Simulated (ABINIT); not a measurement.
# Beyond one shot: LiF (P6_3mc), part 2 of 3

Aim: iterate the self-energy on LiF (P6_3mc) and follow the gap from cycle to cycle.

ABINIT 10.8.3; LDA and many-body steps on it, plane waves. Known limits of the many-body steps: not at the basis limit; coarse k mesh.

So far. Step 5 (evGW0, cycle 1): Against G0W0 in ABINIT (3×3×2 mesh, 35 bands, screening to 106.1 eV, Godby-Needs plasmon pole), the gap moves by +0.745 eV. This first cycle still uses the starting levels; it takes the full correction, at all points of the mesh, and its linearised value is 12.258 eV. Step 6 (evGW0, cycle 2): Against the cycle before, the gap moves by −0.063 eV.

## Step 7: evGW0, cycle 3

Level of this step: evGW0 on LDA, plane waves, norm-conserving pseudopotentials (ABINIT).

Input file run.abi:

```
acell 3*1.0 Angstrom
rprim 
  3.060939817494 -0.000000000024 0.000000000000
  -1.530469908727 2.650851641417 0.000000000000
  0.000000000000 0.000000000000 4.807324570000
ntypat 2
znucl 3 9
natom 4
typat 1 1 2 2
xred 
  0.333333333333 0.666666666667 0.381154260000
  0.666666666667 0.333333333333 0.881154260000
  0.333333333333 0.666666666667 0.993843740000
  0.666666666667 0.333333333333 0.493843740000
pp_dirpath "pseudos"
pseudos "Li.upf, F.upf"
ecut 36
ngkpt 3 3 2
nshiftk 1
shiftk 0 0 0
kptopt 1
chksymbreak 0
istwfk *1
occopt 1
irdwfk 1
optdriver 4
nband 35
gwcalctyp 10
ecutsigx 36
symsigma 1
nkptgw 6
kptgw 
  0.0000000000 0.0000000000 0.0000000000
  0.3333333333 0.0000000000 0.0000000000
  0.3333333333 0.3333333333 0.0000000000
  0.0000000000 0.0000000000 0.5000000000
  0.3333333333 0.0000000000 0.5000000000
  0.3333333333 0.3333333333 0.5000000000
bdgw 
  1 24
  1 24
  1 24
  1 24
  1 24
  1 24
ecuteps 3.9
irdscr 1
ppmodel 1
irdqps 1
indata_prefix "in"
outdata_prefix "out"
tmpdata_prefix "tmp"
```

Launch:

```
> OMP_NUM_THREADS=1 mpirun -n 4 abinit run.abi > log
```

The log of the run:

```text
.Version 10.8.3 of ABINIT. v10.8.2 released Aug 2026.

 Symmetries : space group P6_3 m c (#186); Bravais hP (primitive hexag.)
[... echo of the input left out ...]
== DATASET  1 ==================================================================
-   mpi_nproc: 4, omp_nthreads: 1 (-1 if OMP is not activated)

--- !DatasetInfo
iteration_state: {dtset: 1, }
dimensions: {natom: 4, nkpt: 6, mband: 35, nsppol: 1, nspinor: 1, nspden: 1, mpw: 2730, }
cutoff_energies: {ecut:  36.0, pawecutdg:  -1.0, }
[...]
.  kptgw no:  4; Maximum DeltaE = (  -0.259  -0.156) for band index:  3
.  kptgw no:  5; Maximum DeltaE = (  -0.163  -0.085) for band index:  3
.  kptgw no:  6; Maximum DeltaE = (  -0.362  -0.116) for band index:  3

== END DATASET(S) ==============================================================
================================================================================

 -outvars: echo values of variables after computation  --------
           etotal      0.0000000000E+00
            nband          35
             nkpt           6
          spgroup         186
 [... the other variables as echoed above ...]

 Calculation completed.
```

It took 11 s on 4 MPI ranks of Arm Neoverse V1, shared host; peak memory 0.73 GiB; 45 s of CPU time.

This step gave:

- quasiparticle gap on the mesh: 12.93 eV
- gap of the density functional on the mesh: 7.629 eV
- k of the valence top: 0, 0, 0
- k of the conduction bottom: 0, 0, 0
- least direct quasiparticle gap on the computed points: 12.93 eV

Against the cycle before, the gap moves by −0.006 eV.

## Step 8: Screening, 3×3×2 mesh, 35 bands, screening to 106.1 eV

This step: RPA screening on LDA, plane waves, norm-conserving pseudopotentials.

Input file run.abi:

```
acell 3*1.0 Angstrom
rprim 
  3.060939817494 -0.000000000024 0.000000000000
  -1.530469908727 2.650851641417 0.000000000000
  0.000000000000 0.000000000000 4.807324570000
ntypat 2
znucl 3 9
natom 4
typat 1 1 2 2
xred 
  0.333333333333 0.666666666667 0.381154260000
  0.666666666667 0.333333333333 0.881154260000
  0.333333333333 0.666666666667 0.993843740000
  0.666666666667 0.333333333333 0.493843740000
pp_dirpath "pseudos"
pseudos "Li.upf, F.upf"
ecut 36
ngkpt 3 3 2
nshiftk 1
shiftk 0 0 0
kptopt 1
chksymbreak 0
istwfk *1
occopt 1
irdwfk 1
optdriver 3
nband 35
ecuteps 3.9
inclvkb 2
awtr 1
symchi 1
gwcalctyp 10
mbpt_sciss 5.722 eV
nqptdm 1
qptdm 
  0 0 0
indata_prefix "in"
outdata_prefix "out"
tmpdata_prefix "tmp"
```

The log of the run:

```text
.Version 10.8.3 of ABINIT. v10.8.2 released Aug 2026.

 Symmetries : space group P6_3 m c (#186); Bravais hP (primitive hexag.)
[... echo of the input left out ...]
== DATASET  1 ==================================================================
-   mpi_nproc: 4, omp_nthreads: 1 (-1 if OMP is not activated)

--- !DatasetInfo
iteration_state: {dtset: 1, }
dimensions: {natom: 4, nkpt: 6, mband: 35, nsppol: 1, nspinor: 1, nspden: 1, mpw: 2730, }
cutoff_energies: {ecut:  36.0, pawecutdg:  -1.0, }
electrons: {nelect:   2.00000000E+01, charge:   0.00000000E+00, occopt:   1.00000000E+00, tsmear:   1.00000000E-02, }

 SCREENING: Calculation of the susceptibility and dielectric matrices

 Based on a program developped by R.W. Godby, V. Olevano, G. Onida, and L. Reining.
 Incorporated in ABINIT by V. Olevano, G.-M. Rignanese, and M. Torrent.
.Using double precision arithmetic ; gwpc =  8

[... cell and pseudopotentials left out ...]
--------------------------------------------------------------------------------

 ==== K-mesh for the wavefunctions ====
 Number of points in the irreducible wedge :     6
[... list of points left out ...]
 Together with 12 symmetry operations and time-reversal symmetry
 yields    18 points in the full Brillouin Zone.

 ==== Q-mesh for the screening function ====
 Number of points in the irreducible wedge :     6
[... list of points left out ...]
 Together with 12 symmetry operations and time-reversal symmetry
 yields    18 points in the full Brillouin Zone.

 setmesh: FFT mesh size selected  =    18x   18x   36
          total number of points  =        11664

 vcoul_init : cutoff-mode = AUXILIARY_FUNCTION
 q-points for optical limit:   1
     1)      0.000010    0.000020    0.000030

 Dielectric matrix will be calculated only for some
 selected q points provided by the user through the input variables
 nqptdm and qptdm

- screening: taking advantage of time-reversal symmetry
- Maximum band index for partially occupied states nbvw = 10
- Remaining bands to be divided among processors   nbcw = 25
- Number of bands treated by each node ~6

 rdqps: reading QP wavefunctions of the previous step
        looking for file in_QPS
 file not found, 1st iteration initialized with KS eigenelements

 screening : performing a first self-consistency
 update of the energies in W by a scissor operator
 applying a scissor operator of [eV] :   5.722

 Number of electrons calculated from density =   20.0000; Expected =   20.0000
 average of density, n =  0.075978
 r_s =    1.4647
 omega_plasma =   26.5889 [eV]

 calculating chi0 at frequencies [eV] :
  1    0.000000E+00    0.000000E+00
  2    0.000000E+00    2.658891E+01

--------------------------------------------------------------------------------
  q-point number  1        q = ( 0.000000, 0.000000, 0.000000) [r.l.u.]
--------------------------------------------------------------------------------
[... chi0 elements left out ...]
 For q-point:  0.000010 0.000020 0.000030
  dielectric constant =   1.6280
  dielectric constant without local fields =   1.6763

  Average fulfillment of the sum rule on Im[epsilon] for q-point    1 :     39.12  [%]
[... wings left out ...]
== END DATASET(S) ==============================================================
================================================================================

 -outvars: echo values of variables after computation  --------
           etotal      0.0000000000E+00
            nband          35
             nkpt           6
          spgroup         186
 [... the other variables as echoed above ...]

 Calculation completed.
```

The job ended after 2.5 s (4 MPI ranks; peak memory 0.1 GiB; 9.8 s of CPU time).

This step gave:

* ε∞ with local fields, on this mesh, along the program's q direction: 1.628
* the same without local fields: 1.676
* plasma frequency: 26.59 eV
* plane waves in the screening matrix: 99

This screening uses the functional's bands under a rigid shift, the mean opening of the cycle before.

## Step 9: Screening, 3×3×2 mesh, 35 bands, screening to 106.1 eV

This step: RPA screening on LDA from quasiparticle energies, plane waves, norm-conserving pseudopotentials.

Changes to run.abi since step 8:

```diff
@@ -31,7 +31,11 @@
 symchi 1
+irdqps 1
 gwcalctyp 10
-mbpt_sciss 5.722 eV
-nqptdm 1
+nqptdm 5
 qptdm 
-  0 0 0
+  0.3333333333 0.0000000000 0.0000000000
+  0.3333333333 0.3333333333 0.0000000000
+  0.0000000000 0.0000000000 0.5000000000
+  0.3333333333 0.0000000000 0.5000000000
+  0.3333333333 0.3333333333 0.5000000000
 indata_prefix "in"
```

Input file mrgscr.stdin:

```
2
merged
q0_SCR
out_SCR
1
```

Launch:

```
> OMP_NUM_THREADS=1 mpirun -n 4 abinit run.abi > log; mrgscr < mrgscr.stdin
```

The log of the run:

```text
.Version 10.8.3 of ABINIT. v10.8.2 released Aug 2026.

 Symmetries : space group P6_3 m c (#186); Bravais hP (primitive hexag.)
[... echo of the input left out ...]
== DATASET  1 ==================================================================
-   mpi_nproc: 4, omp_nthreads: 1 (-1 if OMP is not activated)

--- !DatasetInfo
iteration_state: {dtset: 1, }
dimensions: {natom: 4, nkpt: 6, mband: 35, nsppol: 1, nspinor: 1, nspden: 1, mpw: 2730, }
cutoff_energies: {ecut:  36.0, pawecutdg:  -1.0, }
[...]
q-point number  1        q = ( 0.333333, 0.000000, 0.000000) [r.l.u.]
--------------------------------------------------------------------------------
[... chi0 elements left out ...]
  Average fulfillment of the sum rule on Im[epsilon] for q-point    2 :     50.31  [%]

--------------------------------------------------------------------------------
  q-point number  2        q = ( 0.333333, 0.333333, 0.000000) [r.l.u.]
--------------------------------------------------------------------------------
[... chi0 elements left out ...]
  Average fulfillment of the sum rule on Im[epsilon] for q-point    3 :     44.75  [%]

 [... 3 further q-points ...]
```

Elapsed: 2.7 s, on 4 MPI ranks; peak memory 0.09 GiB; 11 s of CPU time.

Numbers from this step:

- plasma frequency: 26.59 eV
- plane waves in the screening matrix: 99

This screening reads the quasiparticle levels of the cycle before.

## Step 10: evGW, cycle 1

This step: evGW on LDA, plane waves, norm-conserving pseudopotentials.

Changes to run.abi since step 9:

```diff
@@ -25,12 +25,10 @@
 irdwfk 1
-optdriver 3
+optdriver 4
 nband 35
-ecuteps 3.9
-inclvkb 2
-awtr 1
-symchi 1
-irdqps 1
 gwcalctyp 10
-nqptdm 5
-qptdm 
+ecutsigx 36
+symsigma 1
+nkptgw 6
+kptgw 
+  0.0000000000 0.0000000000 0.0000000000
   0.3333333333 0.0000000000 0.0000000000
@@ -40,2 +38,13 @@
   0.3333333333 0.3333333333 0.5000000000
+bdgw 
+  1 24
+  1 24
+  1 24
+  1 24
+  1 24
+  1 24
+ecuteps 3.9
+irdscr 1
+ppmodel 1
+irdqps 1
 indata_prefix "in"
```

Launch:

```
> OMP_NUM_THREADS=1 mpirun -n 4 abinit run.abi > log
```

The log of the run:

```text
.Version 10.8.3 of ABINIT. v10.8.2 released Aug 2026.

 Symmetries : space group P6_3 m c (#186); Bravais hP (primitive hexag.)
[... echo of the input left out ...]
== DATASET  1 ==================================================================
-   mpi_nproc: 4, omp_nthreads: 1 (-1 if OMP is not activated)

--- !DatasetInfo
iteration_state: {dtset: 1, }
dimensions: {natom: 4, nkpt: 6, mband: 35, nsppol: 1, nspinor: 1, nspden: 1, mpw: 2730, }
cutoff_energies: {ecut:  36.0, pawecutdg:  -1.0, }
[...]
.  kptgw no:  4; Maximum DeltaE = (  -1.581   0.003) for band index:  3
.  kptgw no:  5; Maximum DeltaE = (  -1.748  -0.006) for band index:  4
.  kptgw no:  6; Maximum DeltaE = (  -1.581   0.008) for band index:  3

== END DATASET(S) ==============================================================
================================================================================

 -outvars: echo values of variables after computation  --------
           etotal      0.0000000000E+00
            nband          35
             nkpt           6
          spgroup         186
 [... the other variables as echoed above ...]

 Calculation completed.
```

It took 11 s on 4 MPI ranks; peak memory 0.73 GiB; 45 s of CPU time.

This step gave:

| Property | Result |
| --- | --- |
| quasiparticle gap on the mesh | 14.00 eV |
| gap of the density functional on the mesh | 7.629 eV |
| k of the valence top | 0, 0, 0 |
| k of the conduction bottom | 0, 0, 0 |
| least direct quasiparticle gap on the computed points | 14.00 eV |

Against G0W0 in ABINIT (3×3×2 mesh, 35 bands, screening to 106.1 eV, Godby-Needs plasmon pole), the gap moves by +1.746 eV.

## Step 11: Screening, 3×3×2 mesh, 35 bands, screening to 106.1 eV

This step: RPA screening on LDA, plane waves, norm-conserving pseudopotentials.

Input file run.abi:

```
acell 3*1.0 Angstrom
rprim 
  3.060939817494 -0.000000000024 0.000000000000
  -1.530469908727 2.650851641417 0.000000000000
  0.000000000000 0.000000000000 4.807324570000
ntypat 2
znucl 3 9
natom 4
typat 1 1 2 2
xred 
  0.333333333333 0.666666666667 0.381154260000
  0.666666666667 0.333333333333 0.881154260000
  0.333333333333 0.666666666667 0.993843740000
  0.666666666667 0.333333333333 0.493843740000
pp_dirpath "pseudos"
pseudos "Li.upf, F.upf"
ecut 36
ngkpt 3 3 2
nshiftk 1
shiftk 0 0 0
kptopt 1
chksymbreak 0
istwfk *1
occopt 1
irdwfk 1
optdriver 3
nband 35
ecuteps 3.9
inclvkb 2
awtr 1
symchi 1
gwcalctyp 10
mbpt_sciss 6.819 eV
nqptdm 1
qptdm 
  0 0 0
indata_prefix "in"
outdata_prefix "out"
tmpdata_prefix "tmp"
```

The log of the run:

```text
.Version 10.8.3 of ABINIT. v10.8.2 released Aug 2026.

 Symmetries : space group P6_3 m c (#186); Bravais hP (primitive hexag.)
[... echo of the input left out ...]
== DATASET  1 ==================================================================
-   mpi_nproc: 4, omp_nthreads: 1 (-1 if OMP is not activated)

--- !DatasetInfo
iteration_state: {dtset: 1, }
dimensions: {natom: 4, nkpt: 6, mband: 35, nsppol: 1, nspinor: 1, nspden: 1, mpw: 2730, }
cutoff_energies: {ecut:  36.0, pawecutdg:  -1.0, }
[...]
[... chi0 elements left out ...]
 For q-point:  0.000010 0.000020 0.000030
  dielectric constant =   1.5992
  dielectric constant without local fields =   1.6438

  Average fulfillment of the sum rule on Im[epsilon] for q-point    1 :     40.30  [%]
[... wings left out ...]
== END DATASET(S) ==============================================================
================================================================================

 -outvars: echo values of variables after computation  --------
           etotal      0.0000000000E+00
            nband          35
             nkpt           6
          spgroup         186
 [... the other variables as echoed above ...]

 Calculation completed.
```

Elapsed: 2.5 s, on 4 MPI ranks; peak memory 0.1 GiB; 9.8 s of CPU time.

This step gave:

```yaml
eps_infinity_with_local_fields_on_this_mesh_along_the_program_s_q_direction: 1.599
the_same_without_local_fields: 1.644
plasma_frequency: 26.59 eV
plane_waves_in_the_screening_matrix: 99
```

This screening uses the functional's bands under a rigid shift, the mean opening of the cycle before.

## Step 12: Screening, 3×3×2 mesh, 35 bands, screening to 106.1 eV

This step: RPA screening on LDA from quasiparticle energies, plane waves, norm-conserving pseudopotentials.

Changes to run.abi since step 11:

```diff
@@ -31,7 +31,11 @@
 symchi 1
+irdqps 1
 gwcalctyp 10
-mbpt_sciss 6.819 eV
-nqptdm 1
+nqptdm 5
 qptdm 
-  0 0 0
+  0.3333333333 0.0000000000 0.0000000000
+  0.3333333333 0.3333333333 0.0000000000
+  0.0000000000 0.0000000000 0.5000000000
+  0.3333333333 0.0000000000 0.5000000000
+  0.3333333333 0.3333333333 0.5000000000
 indata_prefix "in"
```

mrgscr.stdin is that of step 9.

Launch:

```
> OMP_NUM_THREADS=1 mpirun -n 4 abinit run.abi > log; mrgscr < mrgscr.stdin
```

The log of the run:

```text
.Version 10.8.3 of ABINIT. v10.8.2 released Aug 2026.

 Symmetries : space group P6_3 m c (#186); Bravais hP (primitive hexag.)
[... echo of the input left out ...]
== DATASET  1 ==================================================================
-   mpi_nproc: 4, omp_nthreads: 1 (-1 if OMP is not activated)

--- !DatasetInfo
iteration_state: {dtset: 1, }
dimensions: {natom: 4, nkpt: 6, mband: 35, nsppol: 1, nspinor: 1, nspden: 1, mpw: 2730, }
cutoff_energies: {ecut:  36.0, pawecutdg:  -1.0, }
[...]
q-point number  1        q = ( 0.333333, 0.000000, 0.000000) [r.l.u.]
--------------------------------------------------------------------------------
[... chi0 elements left out ...]
  Average fulfillment of the sum rule on Im[epsilon] for q-point    2 :     52.01  [%]

--------------------------------------------------------------------------------
  q-point number  2        q = ( 0.333333, 0.333333, 0.000000) [r.l.u.]
--------------------------------------------------------------------------------
[... chi0 elements left out ...]
  Average fulfillment of the sum rule on Im[epsilon] for q-point    3 :     46.20  [%]

 [... 3 further q-points ...]
```

It took 2.7 s on 4 MPI ranks; peak memory 0.09 GiB; 11 s of CPU time.

This step gave:

```
plasma frequency                    : 26.59 eV
plane waves in the screening matrix : 99
```

This screening reads the quasiparticle levels of the cycle before.

## Step 13: evGW, cycle 2

This step: evGW on LDA, plane waves, norm-conserving pseudopotentials.

Changes to run.abi since step 12:

```diff
@@ -25,12 +25,10 @@
 irdwfk 1
-optdriver 3
+optdriver 4
 nband 35
-ecuteps 3.9
-inclvkb 2
-awtr 1
-symchi 1
-irdqps 1
 gwcalctyp 10
-nqptdm 5
-qptdm 
+ecutsigx 36
+symsigma 1
+nkptgw 6
+kptgw 
+  0.0000000000 0.0000000000 0.0000000000
   0.3333333333 0.0000000000 0.0000000000
@@ -40,2 +38,13 @@
   0.3333333333 0.3333333333 0.5000000000
+bdgw 
+  1 24
+  1 24
+  1 24
+  1 24
+  1 24
+  1 24
+ecuteps 3.9
+irdscr 1
+ppmodel 1
+irdqps 1
 indata_prefix "in"
```

Launch:

```
> OMP_NUM_THREADS=1 mpirun -n 4 abinit run.abi > log
```

The log of the run:

```text
.Version 10.8.3 of ABINIT. v10.8.2 released Aug 2026.

 Symmetries : space group P6_3 m c (#186); Bravais hP (primitive hexag.)
[... echo of the input left out ...]
== DATASET  1 ==================================================================
-   mpi_nproc: 4, omp_nthreads: 1 (-1 if OMP is not activated)

--- !DatasetInfo
iteration_state: {dtset: 1, }
dimensions: {natom: 4, nkpt: 6, mband: 35, nsppol: 1, nspinor: 1, nspden: 1, mpw: 2730, }
cutoff_energies: {ecut:  36.0, pawecutdg:  -1.0, }
[...]
.  kptgw no:  4; Maximum DeltaE = (  -0.124   0.003) for band index:  3
.  kptgw no:  5; Maximum DeltaE = (  -0.091   0.000) for band index:  7
.  kptgw no:  6; Maximum DeltaE = (  -0.118   0.004) for band index:  4

== END DATASET(S) ==============================================================
================================================================================

 -outvars: echo values of variables after computation  --------
           etotal      0.0000000000E+00
            nband          35
             nkpt           6
          spgroup         186
 [... the other variables as echoed above ...]

 Calculation completed.
```

Wall time 11 s (4 MPI ranks); peak memory 0.73 GiB; 45 s of CPU time.

This step gave:

```
quasiparticle gap on the mesh                         : 14.15 eV
gap of the density functional on the mesh             : 7.629 eV
k of the valence top                                  : 0, 0, 0
k of the conduction bottom                            : 0, 0, 0
least direct quasiparticle gap on the computed points : 14.15 eV
```

Against the cycle before, the gap moves by +0.149 eV.

## Step 14: Screening, 3×3×2 mesh, 35 bands, screening to 106.1 eV

This step: RPA screening on LDA, plane waves, norm-conserving pseudopotentials.

Input file run.abi:

```
acell 3*1.0 Angstrom
rprim 
  3.060939817494 -0.000000000024 0.000000000000
  -1.530469908727 2.650851641417 0.000000000000
  0.000000000000 0.000000000000 4.807324570000
ntypat 2
znucl 3 9
natom 4
typat 1 1 2 2
xred 
  0.333333333333 0.666666666667 0.381154260000
  0.666666666667 0.333333333333 0.881154260000
  0.333333333333 0.666666666667 0.993843740000
  0.666666666667 0.333333333333 0.493843740000
pp_dirpath "pseudos"
pseudos "Li.upf, F.upf"
ecut 36
ngkpt 3 3 2
nshiftk 1
shiftk 0 0 0
kptopt 1
chksymbreak 0
istwfk *1
occopt 1
irdwfk 1
optdriver 3
nband 35
ecuteps 3.9
inclvkb 2
awtr 1
symchi 1
gwcalctyp 10
mbpt_sciss 6.969 eV
nqptdm 1
qptdm 
  0 0 0
indata_prefix "in"
outdata_prefix "out"
tmpdata_prefix "tmp"
```

The log of the run:

```text
.Version 10.8.3 of ABINIT. v10.8.2 released Aug 2026.

 Symmetries : space group P6_3 m c (#186); Bravais hP (primitive hexag.)
[... echo of the input left out ...]
== DATASET  1 ==================================================================
-   mpi_nproc: 4, omp_nthreads: 1 (-1 if OMP is not activated)

--- !DatasetInfo
iteration_state: {dtset: 1, }
dimensions: {natom: 4, nkpt: 6, mband: 35, nsppol: 1, nspinor: 1, nspden: 1, mpw: 2730, }
cutoff_energies: {ecut:  36.0, pawecutdg:  -1.0, }
[...]
[... chi0 elements left out ...]
 For q-point:  0.000010 0.000020 0.000030
  dielectric constant =   1.5955
  dielectric constant without local fields =   1.6397

  Average fulfillment of the sum rule on Im[epsilon] for q-point    1 :     40.46  [%]
[... wings left out ...]
== END DATASET(S) ==============================================================
================================================================================

 -outvars: echo values of variables after computation  --------
           etotal      0.0000000000E+00
            nband          35
             nkpt           6
          spgroup         186
 [... the other variables as echoed above ...]

 Calculation completed.
```

The job ended after 2.5 s (4 MPI ranks; peak memory 0.1 GiB).

This step gave:

```yaml
eps_infinity_with_local_fields_on_this_mesh_along_the_program_s_q_direction: 1.595
the_same_without_local_fields: 1.640
plasma_frequency: 26.59 eV
plane_waves_in_the_screening_matrix: 99
```

This screening uses the functional's bands under a rigid shift, the mean opening of the cycle before.

(Continued in part 3 of 3.)

[Paths, hosts, dates, memory and timing lines, banners, echoed tables and standing remarks are left out of the program output.]

[Logs are printed without paths, hosts, clocks, repeated set-up lines and the standing remarks that a program may print on its own settings, such as how far it seeks lower states.]

[Runs of the session that timed out or met a known fault of the program may be left out.]

[Hosts, paths, dates, database ids (printed as entryN), source tags and the programs' standing remarks are cut or masked in the printed files.]

[G0W0 gaps are taken among the corrected bands and points alone; a level outside them can change the order at an edge.]

[Where the unnamed code stands beside ABINIT at settings called matched, ABINIT's density can come from a denser mesh and the files from another edition; pairs whose starting gaps differed by over 0.03 eV were left out, so agreement reads better than it is.]
